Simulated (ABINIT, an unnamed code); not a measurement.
# SnSe2 (P-3m1): one GW calculation in two programs, part 2 of 2

Wanted: a cross-check of GW on SnSe2 (P-3m1) between programs and kinds of potentials.

ABINIT 10.8.3 and the unnamed code; PBE and many-body steps on it, plane waves. Known limits of the many-body steps: not at the basis limit; no spin-orbit coupling; coarse k mesh.

So far. Step 3 (Screening, 3×3×2 mesh, 237 bands, screening to 176.9 eV): Local fields lower ε∞ by 12 %. On a Γ-centred mesh this coarse the value itself is usually too large, while a short band sum pulls it down. Step 4 (ABINIT, norm-conserving, Godby-Needs plasmon pole): The gap on the mesh goes from 1.10 eV to 1.70 eV, a correction of +0.60 eV.

### 6. ABINIT, norm-conserving, contour deformation

This step: G0W0 on PBE, plane waves, norm-conserving pseudopotentials.

Input file run.abi:

```
acell 3*1.0 Angstrom
rprim 
  3.810999999987 0.000000000003 0.000000000000
  -1.905499999996 3.300422813810 0.000000000000
  0.000000000000 0.000000000000 6.136000000000
ntypat 2
znucl 50 34
natom 3
typat 1 2 2
xred 
  0.000000000000 0.000000000000 0.000000000000
  0.333333333333 0.666666666667 0.249000000000
  0.666666666667 0.333333333333 0.751000000000
pp_dirpath "pseudos"
pseudos "Sn.upf, Se.upf"
ecut 48
ngkpt 3 3 2
nshiftk 1
shiftk 0 0 0
kptopt 1
chksymbreak 0
istwfk *1
occopt 1
irdwfk 1
optdriver 4
nband 237
gwcalctyp 2
ecutsigx 48
symsigma 1
nkptgw 1
kptgw 
  0.0000000000 0.0000000000 0.0000000000
bdgw 
  33 37
ecuteps 6.5
irdscr 1
indata_prefix "in"
outdata_prefix "out"
tmpdata_prefix "tmp"
```

Command:

```bash
OMP_NUM_THREADS=1 mpirun -n 4 abinit run.abi > log
```

Numbers of over 12 decimals in the logs are rounded to 6 here.

The log of the run:

```text
.Version 10.8.3 of ABINIT. v10.8.2 released Aug 2026.

 Symmetries : space group P-3 m 1 (#164); Bravais hP (primitive hexag.)
[... echo of the input left out ...]
== DATASET  1 ==================================================================
-   mpi_nproc: 4, omp_nthreads: 1 (-1 if OMP is not activated)

--- !DatasetInfo
iteration_state: {dtset: 1, }
dimensions: {natom: 3, nkpt: 6, mband: 237, nsppol: 1, nspinor: 1, nspden: 1, mpw: 8305, }
cutoff_energies: {ecut:  48.0, pawecutdg:  -1.0, }
electrons: {nelect:   7.00000000E+01, charge:   0.00000000E+00, occopt:   1.00000000E+00, tsmear:   1.00000000E-02, }

 SIGMA: Calculation of the GW corrections

 Based on a program developped by R.W. Godby, V. Olevano, G. Onida, and L. Reining.
 Incorporated in ABINIT by V. Olevano, G.-M. Rignanese, and M. Torrent.
.Using double precision arithmetic ; gwpc =  8

[... cell and pseudopotentials left out ...]
--------------------------------------------------------------------------------

 ==== K-mesh for the wavefunctions ====
 Number of points in the irreducible wedge :     6
[... list of points left out ...]
 Together with 12 symmetry operations and time-reversal symmetry
 yields    18 points in the full Brillouin Zone.

 ==== Q-mesh for screening function ====
 Number of points in the irreducible wedge :     6
[... list of points left out ...]
 Together with 12 symmetry operations and time-reversal symmetry
 yields    18 points in the full Brillouin Zone.

 vcoul_init : cutoff-mode = AUXILIARY_FUNCTION
 q-points for optical limit:   1
     1)      0.000010    0.000020    0.000030
 setmesh: FFT mesh size selected  =    40x   40x   75
          total number of points  =       120000

 Number of electrons calculated from density =   70.0000; Expected =   70.0000
[...]
number of symmetry operations                      12
 number of k-points in BZ                           18
 number of q-points in BZ                           18
 number of frequencies for dSigma/dE                 9
 frequency step for dSigma/dE [eV]                0.25
 number of omega for Sigma on real axis              0
 max omega for Sigma on real axis  [eV]           0.00
 zcut for avoiding poles [eV]                     0.10

 EPSILON^-1 parameters (SCR file):
 dimension of the eps^-1 matrix on file            391
 dimension of the eps^-1 matrix used               391
 number of plane-waves for wavefunctions          8305
 number of bands                                   237
 number of q-points in IBZ                           6
 number of frequencies                              24
 number of real frequencies                         16
 number of imag frequencies                          8

 matrix elements of self-energy operator (all in [eV])

 Perturbative Calculation

--- !SelfEnergy_ee
iteration_state: {dtset: 1, }
kpoint     : [   0.000,    0.000,    0.000, ]
spin       : 1
KS_gap     :    1.100
QP_gap     :    1.634
Delta_QP_KS:    0.534
data: !SigmaeeData |
     Band     E0 <VxcDFT>   SigX SigC(E0)      Z dSigC/dE  Sig(E)    E-E0       E
       33   5.249 -14.622 -16.811   1.797   0.751  -0.331 -14.917  -0.295   4.955
       33   0.000   0.000   0.000   0.001   0.000   0.000   0.001   0.001   0.001
       34   5.249 -14.622 -16.811   1.797   0.751  -0.331 -14.917  -0.295   4.955
[...]
37   8.603 -11.502  -7.047  -4.226   0.791  -0.265 -11.322   0.181   8.784
       37   0.000   0.000   0.000  -0.002   0.000   0.000  -0.002  -0.002  -0.002

== END DATASET(S) ==============================================================
================================================================================

 -outvars: echo values of variables after computation  --------
           etotal      0.0000000000E+00
            nband         237
             nkpt           6
          spgroup         164
 [... the other variables as echoed above ...]

 Calculation completed.
```

This step gave:

- G0W0 gap on the points computed: 1.634 eV
- starting gap on the mesh: 1.100 eV
- k of the valence top: 0, 0, 0
- k of the conduction bottom: 0, 0, 0
- Z at the valence top: 0.76
- Z at the conduction bottom: 0.794
- least direct G0W0 gap on the computed points: 1.634 eV

Against G0W0 in ABINIT (3×3×2 mesh, 237 bands, screening to 176.9 eV, Godby-Needs plasmon pole), the gap moves by −0.066 eV.

### 7. The unnamed code, norm-conserving, Godby-Needs plasmon pole

This step: unnamed code; G0W0 on PBE, plane waves, norm-conserving pseudopotentials.

Now the one-shot GW correction: screening in the RPA, then the self-energy of the levels asked for.

Input file input.yaml:

```yaml
crystal:
  lattice:
    - [3.811, 0.0, 0.0]
    - [-1.9055, 3.3004228138, 0.0]
    - [0.0, 0.0, 6.136]
  atoms:
    - { symbol: Sn, position: [0.0, 0.0, 0.0] }
    - { symbol: Se, position: [0.3333333333, 0.6666666667, 0.249] }
    - { symbol: Se, position: [0.6666666667, 0.3333333333, 0.751] }
kpoints:
  mp_grid: { grid: [3, 3, 2] }
hamiltonian:
  xc: pbe
  pseudopotentials: { kind: nc, accuracy: stringent }
scf:
  occupations: { method: fixed }
gw:
  n_empty_bands: 202
  ecut_chi: 176.87
  qp_bands: [v2, c2]
  qp_kpoints: [[0.0, 0.0, 0.0]]
  screening: { model: godby_needs }
  pair_densities: pseudo
  plasmon_pole_fit_frequency: 35.3638
basis:
  ecutwfc: 1306.15
```

Command:

```bash
dft run input.yaml --threads 4 --pin off --max-ram 14745MiB --backend cpu --events-out ev --progress --plain --runs-dir out
```

The log of the run:

```text
Warning: basis.ecutwfc = 1306.15 eV is below the records' recommended 1414.992085 eV, and the density's cutoff is lower with it unless basis.ecutrho_ratio is high enough to keep the records' density cutoff: compare with a run at a higher cutoff
Warning: basis.ecutrho_ratio 4 (ecutrho = 5224.6 eV, dense FFT grid 45×45×75): the grid does not resolve the core-correction charge of Se (measure 0.30 e/Å^2.5); warned from 0.08. The energy and each atom's force then go with where the atoms sit on the grid: [figures from the program's tests cut] If this deck is also warned that a cutoff or its ratio is below what is recommended, mend that before anything below. First try basis.xc_grid, which is 1 on this run (the dense grid itself), where it is not refused (2, then 3). Above 1 the core-correction charge is laid on the exchange–correlation grid, and this warning is never given, whether or not the level is enough: [rest of the remark cut]
Engine: dft, aarch64-unknown-linux-gnu
Pseudopotentials: kind: nc
Pseudopotential: Sn, nc, valence charge 22, recommended cutoff 1387.780699 eV (normal), Sn.nc.paw (PseudoDojo's, or run here from an input of PseudoDojo's; its table is named by hamiltonian.pseudopotentials.accuracy)
Pseudopotential: Se, nc, valence charge 24, recommended cutoff 1414.992085 eV (normal), Se.nc.paw (PseudoDojo's, or run here from an input of PseudoDojo's; its table is named by hamiltonian.pseudopotentials.accuracy)
Functional definition: PBE
  parameter kappa = 0.804
  parameter beta = 0.066725
  exchange = pbe_x(kappa = kappa, mu = beta*pi^2/3)
  correlation = pbe_c(beta = beta)
Crystal: 3 atoms, lattice volume = 77.178 Å³
Basis set: ecut = 1306.15 eV, 8305 PW (Γ)
Bands: 42, of which v1, the nominal top of the filled ones, is band 35 counted from 1 (34 counted from 0)
Symmetry: 12 space group operations
Space group: P-3m1 (ITA 164), of the structure as read, at distance tolerance 4.3e-5 Å
k-points: 6 of 18
Non-local potential: Sn, projectors of the file, l = 0: 2, l = 1: 2, l = 2: 2
Non-local potential: Se, projectors of the file, l = 0: 2, l = 1: 2, l = 2: 2
Initial density: superposition of atomic densities (chi_scale 0.1, normalization cell, long waves kept (reshape's long-wave potential 0.13 eV rms))
Initial wavefunctions: pseudopotential atomic-orbital guess
Functional: x = pbe(κ = 0.804, μ = 0.219515), c = pbe(β = 0.066725)
SCF iter   1: F=—  HF=-24440.301599 eV  |F-HF|=—  |Δ(HF+E_count)|=         —  Δρ=6.48e-2  dr2=4.87e0  ethr=3.10e-3  ⟨swp⟩=5.0  Hψ=887  notcnv=0  defer=27
preconditioner: auto → Resta (q_TF=auto, 2.684 Å⁻¹)  ε∞=3.3  [insulator: Δε(μ)=0.410 eV  Ē_g=11.152 eV  n_scr=22 (ndim 8)  ℏωp=16.9 eV  f_vac=0.145  ε∞_Penn≈3.3]
SCF iter   2: F=—  HF=-24438.989983 eV  |F-HF|=—  |Δ(HF+E_count)|=    1.31e0  Δρ=2.13e-2  dr2=3.22e-1  ethr=3.10e-3  ⟨swp⟩=3.3  Hψ=445  notcnv=0  defer=27
SCF iter   3: F=—  HF=-24438.924838 eV  |F-HF|=—  |Δ(HF+E_count)|=   6.51e-2  Δρ=8.95e-3  dr2=3.87e-2  ethr=4.60e-4  ⟨swp⟩=3.2  Hψ=388  notcnv=0  defer=28
SCF iter   4: F=—  HF=-24438.925945 eV  |F-HF|=—  |Δ(HF+E_count)|=   1.11e-3  Δρ=1.10e-3  dr2=1.01e-3  ethr=5.54e-5  ⟨swp⟩=2.0  Hψ=388  notcnv=0  defer=28
SCF iter   5: F=—  HF=-24438.926839 eV  |F-HF|=—  |Δ(HF+E_count)|=   8.94e-4  Δρ=4.41e-4  dr2=9.28e-5  ethr=1.44e-6  ⟨swp⟩=2.3  Hψ=387  notcnv=0  defer=28
SCF iter   6: F=—  HF=-24438.927053 eV  |F-HF|=—  |Δ(HF+E_count)|=   2.15e-4  Δρ=1.00e-4  dr2=5.91e-6  ethr=1.33e-7  ⟨swp⟩=2.0  Hψ=378  notcnv=0  defer=28
SCF iter   7: F=—  HF=-24438.927074 eV  |F-HF|=—  |Δ(HF+E_count)|=   2.04e-5  Δρ=1.82e-5  dr2=1.94e-7  ethr=8.44e-9  ⟨swp⟩=2.3  Hψ=381  notcnv=0  defer=28
SCF iter   8: F=-24438.927075 eV  HF=-24438.927075 eV  |F-HF|=5.01e-8  |Δ(HF+E_count)|=   7.76e-7  Δρ=4.89e-6  dr2=1.76e-8  ethr=1.43e-10  ⟨swp⟩=13.3  Hψ=1224  notcnv=0
SCF 1 converged in 8 iterations: F = -24438.927075 eV  dr2 = 1.76e-8
NSCF: frozen V_eff on 6 k-points
G₀W₀ screening: q 1/6
[... further progress lines ...]
NSCF: frozen V_eff on 1 k-points
NSCF: frozen V_eff on 1 k-points
SCF converged after 8 iterations
Free energy (F): -24438.927075 eV
Harris-Foulkes:  -24438.927075 eV  (|F-HF|=5.01e-8)
Internal energy: -24438.927075 eV  (E = F + TS)
E sigma→0 (E₀):  -24438.927075 eV
Fermi energy:    9.765682 eV
--- Per-component energies (eV) ---
  E_band       = -3903.326212
  E_kinetic    = 10061.408686
  E_local      = -26672.874960  (includes V_loc(G=0)·N_el)
  E_nonlocal   = -4877.640594
  E_hartree    = 10051.376635
  E_xc         = -2306.944535
  E_vxc        = -2516.976239  (∫ρ·V_xc dr)
  E_ewald      = -10694.252307
  E_smearing   = -0.000000  (= −TS)
  E_closure    = 0.000000  (closes the sum)
  Σ components = -24438.927075   (vs F -24438.927075, Δ=0.00e0)
--- Band table (eV; the first three rows and the last of 6) ---
  k-point 0: bands = [... 31 lower, 9.0784, 9.3846, 9.3846, 9.7657, 10.8478, 12.7108, 14.3914, 14.3914, ... 3 higher]
  k-point 1: bands = [... 31 lower, 8.9884, 8.9884, 9.5384, 9.5384, 12.2041, 12.6767, 14.1174, 14.1174, ... 3 higher]
  k-point 2: bands = [... 31 lower, 6.9063, 7.4035, 9.2122, 9.5699, 11.2821, 13.7513, 15.2689, 15.5703, ... 3 higher]
  k-point 5: bands = [... 31 lower, 5.5484, 6.0397, 9.4030, 9.4030, 12.3140, 14.5013, 14.5013, 15.9875, ... 3 higher]
--- G₀W₀: ω_p = 35.3638 eV, 18 q-points, 202 empty bands' worth ---
  eigenvalues of the whole cell's RPA ε∞ on this k-mesh (on a slab, of 1 + 4πα/V) = 16.3166, 21.2186, 21.2186; static W/v taken at q = 0 is 0.050441
  GN-PPA: 1012788/3098963 pairs with Re ω̃² < 0 across q-mesh
    ik  band        ε_KS         Σx   Σc(E_QP)       V_xc       Z   E_QP_lin       E_QP  E_QP is
     0    34      9.3846   -17.1577     2.0435   -14.6014  0.7832     8.8709     8.8718  root
     0    35      9.7657   -17.0960     1.9063   -14.6702  0.7866     9.2450     9.2462  root
     0    36     10.8478   -10.0795    -3.7279   -13.8810  0.8043    10.9215    10.9214  root
     0    37     12.7108    -7.0843    -4.4539   -11.5299  0.8082    12.7026    12.7026  root
```

The job ended after 24 s (4 threads; peak memory 1.4 GiB; 91 s of CPU time).

Numbers from this step:

```yaml
g0w0_gap_on_the_points_computed: 1.675 eV
starting_gap_on_the_mesh: 1.082 eV
z_at_the_valence_top: 0.7866
z_at_the_conduction_bottom: 0.8043
k_of_the_valence_top: 0, 0, 0
k_of_the_conduction_bottom: 0, 0, 0
gap_by_the_linearised_equation: 1.676 eV
```

Against G0W0 in ABINIT (3×3×2 mesh, 237 bands, screening to 176.9 eV, Godby-Needs plasmon pole), the gap moves by −0.025 eV.

### 8. The unnamed code, PAW, contour deformation

This step: G0W0 on PBE, plane waves, PAW.

input.yaml, the sections that differ from step 7:

```yaml
hamiltonian:
  xc: pbe
gw:
  n_empty_bands: 202
  ecut_chi: 176.87
  qp_bands: [v2, c2]
  qp_kpoints: [[0.0, 0.0, 0.0]]
  screening: { model: contour_deformation }
# crystal, kpoints, scf: as in step 7
# basis: removed
```

The log of the run:

```text
[...]
Crystal: 3 atoms, lattice volume = 77.178 Å³
Basis set: ecut = 420 eV, 1485 PW (Γ)
Bands: 28, of which v1, the nominal top of the filled ones, is band 23 counted from 1 (22 counted from 0)
Symmetry: 12 space group operations
[...]
k-points: 6 of 18
[...]
SCF iter   1: F=—  HF=-16962.885870 eV  |F-HF|=—  |Δ(HF+E_count)|=         —  Δρ=4.15e-3  dr2=1.96e-2  ethr=1.77e-3  ⟨swp⟩=5.0  Hψ=615  notcnv=0  defer=16
[...]
SCF iter   7: F=-16962.881319 eV  HF=-16962.881319 eV  |F-HF|=1.31e-8  |Δ(HF+E_count)|=   3.90e-7  Δρ=3.40e-6  dr2=7.57e-9  ethr=2.17e-10  ⟨swp⟩=8.8  Hψ=668  notcnv=0
SCF 1 converged in 7 iterations: F = -16962.881319 eV  dr2 = 7.57e-9
[...]
NSCF: frozen V_eff on 6 k-points
G₀W₀ screening: q 1/6
[... further progress lines ...]
[...]
SCF converged after 7 iterations
Free energy (F): -16962.881319 eV
[...]
Internal energy: -16962.881319 eV  (E = F + TS)
E sigma→0 (E₀):  -16962.881319 eV
Fermi energy:    8.156200 eV
[...]
--- Band table (eV; the first three rows and the last of 6) ---
  k-point 0: bands = [... 19 lower, 7.4665, 7.7781, 7.7781, 8.1562, 9.2412, 11.0934, 12.7813, 12.7813, ... 1 higher]
  k-point 1: bands = [... 19 lower, 7.3763, 7.3763, 7.9319, 7.9319, 10.5969, 11.0638, 12.5086, 12.5086, ... 1 higher]
  k-point 2: bands = [... 19 lower, 5.2985, 5.7943, 7.6057, 7.9625, 9.6758, 12.1381, 13.6624, 13.9608, ... 1 higher]
  k-point 5: bands = [... 19 lower, 3.9424, 4.4325, 7.7954, 7.7954, 10.7096, 12.8916, 12.8916, 14.3819, ... 1 higher]
--- G₀W₀: contour deformation, 7 samples at zero and on the imaginary axis and 1 off it, 18 q-points, 202 empty bands' worth ---
[...]
bands read: the sum over 225 bands ends inside a degenerate multiplet in 1 slot, whose members it reads at an even weight; the widest, k=5: bands 225 to 226 (counted from 1) at 1/2 each
[...]
0    22      7.7781   -18.0613     2.0861   -15.5435  0.7125     7.3373     7.3465  root
     0    23      8.1562   -17.9463     1.9140   -15.5799  0.7309     7.6968     7.7038  root
     0    24      9.2412   -11.1506    -3.8399   -15.1337  0.7631     9.3847     9.3843  root
     0    25     11.0934    -7.7723    -4.4446   -12.3098  0.7621    11.1866    11.1863  root
```

Wall time 12 s (4 threads); peak memory 0.62 GiB.

Numbers from this step:

```
G0W0 gap on the points computed : 1.680 eV
starting gap on the mesh        : 1.085 eV
Z at the valence top            : 0.7309
Z at the conduction bottom      : 0.7631
k of the valence top            : 0, 0, 0
k of the conduction bottom      : 0, 0, 0
gap by the linearised equation  : 1.688 eV
```

Against G0W0 in ABINIT (3×3×2 mesh, 237 bands, screening to 176.9 eV, contour deformation), the gap moves by +0.046 eV.

### 9. The unnamed code, norm-conserving, contour deformation

This step: G0W0 on PBE, plane waves, norm-conserving pseudopotentials.

input.yaml: that of step 8 with these lines changed.

```diff
@@ -13,2 +13,3 @@
   xc: pbe
+  pseudopotentials: { kind: nc, accuracy: stringent }
 scf:
@@ -21 +22,4 @@
   screening: { model: contour_deformation }
+  pair_densities: pseudo
+basis:
+  ecutwfc: 1306.15
```

The log of the run:

```text
[...]
Crystal: 3 atoms, lattice volume = 77.178 Å³
Basis set: ecut = 1306.15 eV, 8305 PW (Γ)
Bands: 42, of which v1, the nominal top of the filled ones, is band 35 counted from 1 (34 counted from 0)
Symmetry: 12 space group operations
[...]
k-points: 6 of 18
[...]
k-point 5: bands = [... 31 lower, 5.5484, 6.0397, 9.4030, 9.4030, 12.3140, 14.5013, 14.5013, 15.9875, ... 3 higher]
[...]
0    34      9.3846   -17.1577     2.1311   -14.6014  0.7127     8.9504     8.9594  root
     0    35      9.7657   -17.0960     1.9555   -14.6702  0.7312     9.2878     9.2955  root
     0    36     10.8478   -10.0795    -3.7445   -13.8810  0.7632    10.9049    10.9048  root
     0    37     12.7108    -7.0843    -4.4078   -11.5299  0.7620    12.7487    12.7486  root
[key lines of the parts left out:]
SCF converged after 8 iterations
Free energy (F): -24438.927075 eV
Fermi energy:    9.765682 eV
```

Run time: 29 s. Hardware: 4 threads; peak memory 1.4 GiB; 1.8 min of CPU time.

Numbers from this step:

* G0W0 gap on the points computed: 1.609 eV
* starting gap on the mesh: 1.082 eV
* k of the valence top: 0, 0, 0
* k of the conduction bottom: 0, 0, 0
* gap by the linearised equation: 1.617 eV

Against G0W0 in ABINIT (3×3×2 mesh, 237 bands, screening to 176.9 eV, contour deformation), the gap moves by −0.025 eV.

### 10. Side by side

Times are wall times on the hardware named with each run, good to a factor of about two. A run's time includes the screening step that it read.

```csv
run,mesh,bands,screening cutoff (eV),DFT gap (eV),gap on the mesh (eV),direct (eV),ε∞ used,time
"ABINIT, norm-conserving, Godby-Needs plasmon pole",3×3×2,237,176.9,1.100,1.700,1.700,19.57,-
"ABINIT, norm-conserving, contour deformation",3×3×2,237,176.9,1.100,1.634,1.634,19.57,-
"unnamed code, norm-conserving, Godby-Needs plasmon pole",3×3×2,237,176.87,1.082,1.675,-,19.58,24 s
"unnamed code, PAW, contour deformation",3×3×2,225,176.87,1.085,1.680,-,19.54,12 s
"unnamed code, norm-conserving, contour deformation",3×3×2,237,176.87,1.082,1.609,-,19.58,29 s
```

### 11. What came out

- ABINIT, norm-conserving, Godby-Needs plasmon pole: 1.700 eV
- ABINIT, norm-conserving, contour deformation: 1.634 eV
- unnamed code, norm-conserving, Godby-Needs plasmon pole: 1.675 eV
- unnamed code, PAW, contour deformation: 1.680 eV
- unnamed code, norm-conserving, contour deformation: 1.609 eV
- known limits: not at the basis limit; no spin-orbit coupling; coarse k mesh

What this shows: unnamed code, norm-conserving, Godby-Needs plasmon pole lies −0.025 eV from ABINIT, norm-conserving, Godby-Needs plasmon pole; the starts differ by −0.018 eV and the shifts by −0.007 eV. The unnamed code, PAW, contour deformation lies +0.046 eV from ABINIT, norm-conserving, contour deformation; the starts differ by −0.015 eV and the shifts by +0.061 eV. The unnamed code solves the quasiparticle equation for its root while ABINIT linearises it; linearised, the unnamed code gives 1.688 eV, +0.054 eV from ABINIT. The unnamed code, norm-conserving, contour deformation lies −0.025 eV from ABINIT, norm-conserving, contour deformation; the starts differ by −0.018 eV and the shifts by −0.007 eV. The unnamed code solves the quasiparticle equation for its root while ABINIT linearises it; linearised, the unnamed code gives 1.617 eV, −0.017 eV from ABINIT. Rows with PAW differ in potentials and in the treatment of core-valence exchange; only pairs with norm-conserving files and the same frequency model test the programs themselves. The unnamed code builds its density on the GW mesh itself and its time holds the whole chain; ABINIT read a density from a denser mesh. Bands and cutoff are finite, so the gap is not at the basis limit. The miss can reach some tenths of an eV and take either sign; the mesh is an error of its own. In the G0W0 runs levels were corrected at 1 k point alone, so a gap called «on the mesh» is the least over those, and an edge elsewhere would be missed. A denser mesh or path gives a starting gap of 0.75 eV: the GW mesh misses a band edge, so its gaps are not the fundamental one. The 3×3×2 mesh is coarse for this cell (its supercell is 11 Å along the shortest edge). The RPA ε∞ on it, from the PBE start, is 16.32 and 21.22; such meshes misread the long-range screening, most where the gap is narrow. The many-body steps are scalar-relativistic: spin-orbit coupling is not in them.

[Paths, hosts, dates, memory and timing lines, banners, echoed tables and standing remarks are left out of the program output.]

[Logs are printed without paths, hosts, clocks, repeated set-up lines and the standing remarks that a program may print on its own settings, such as how far it seeks lower states.]

[Runs of the session that timed out or met a known fault of the program may be left out.]

[Hosts, paths, dates, database ids (printed as entryN), source tags and the programs' standing remarks are cut or masked in the printed files.]

[G0W0 gaps are taken among the corrected bands and points alone; a level outside them can change the order at an edge.]

[Where the unnamed code stands beside ABINIT at settings called matched, ABINIT's density can come from a denser mesh and the files from another edition; pairs whose starting gaps differed by over 0.03 eV were left out, so agreement reads better than it is.]
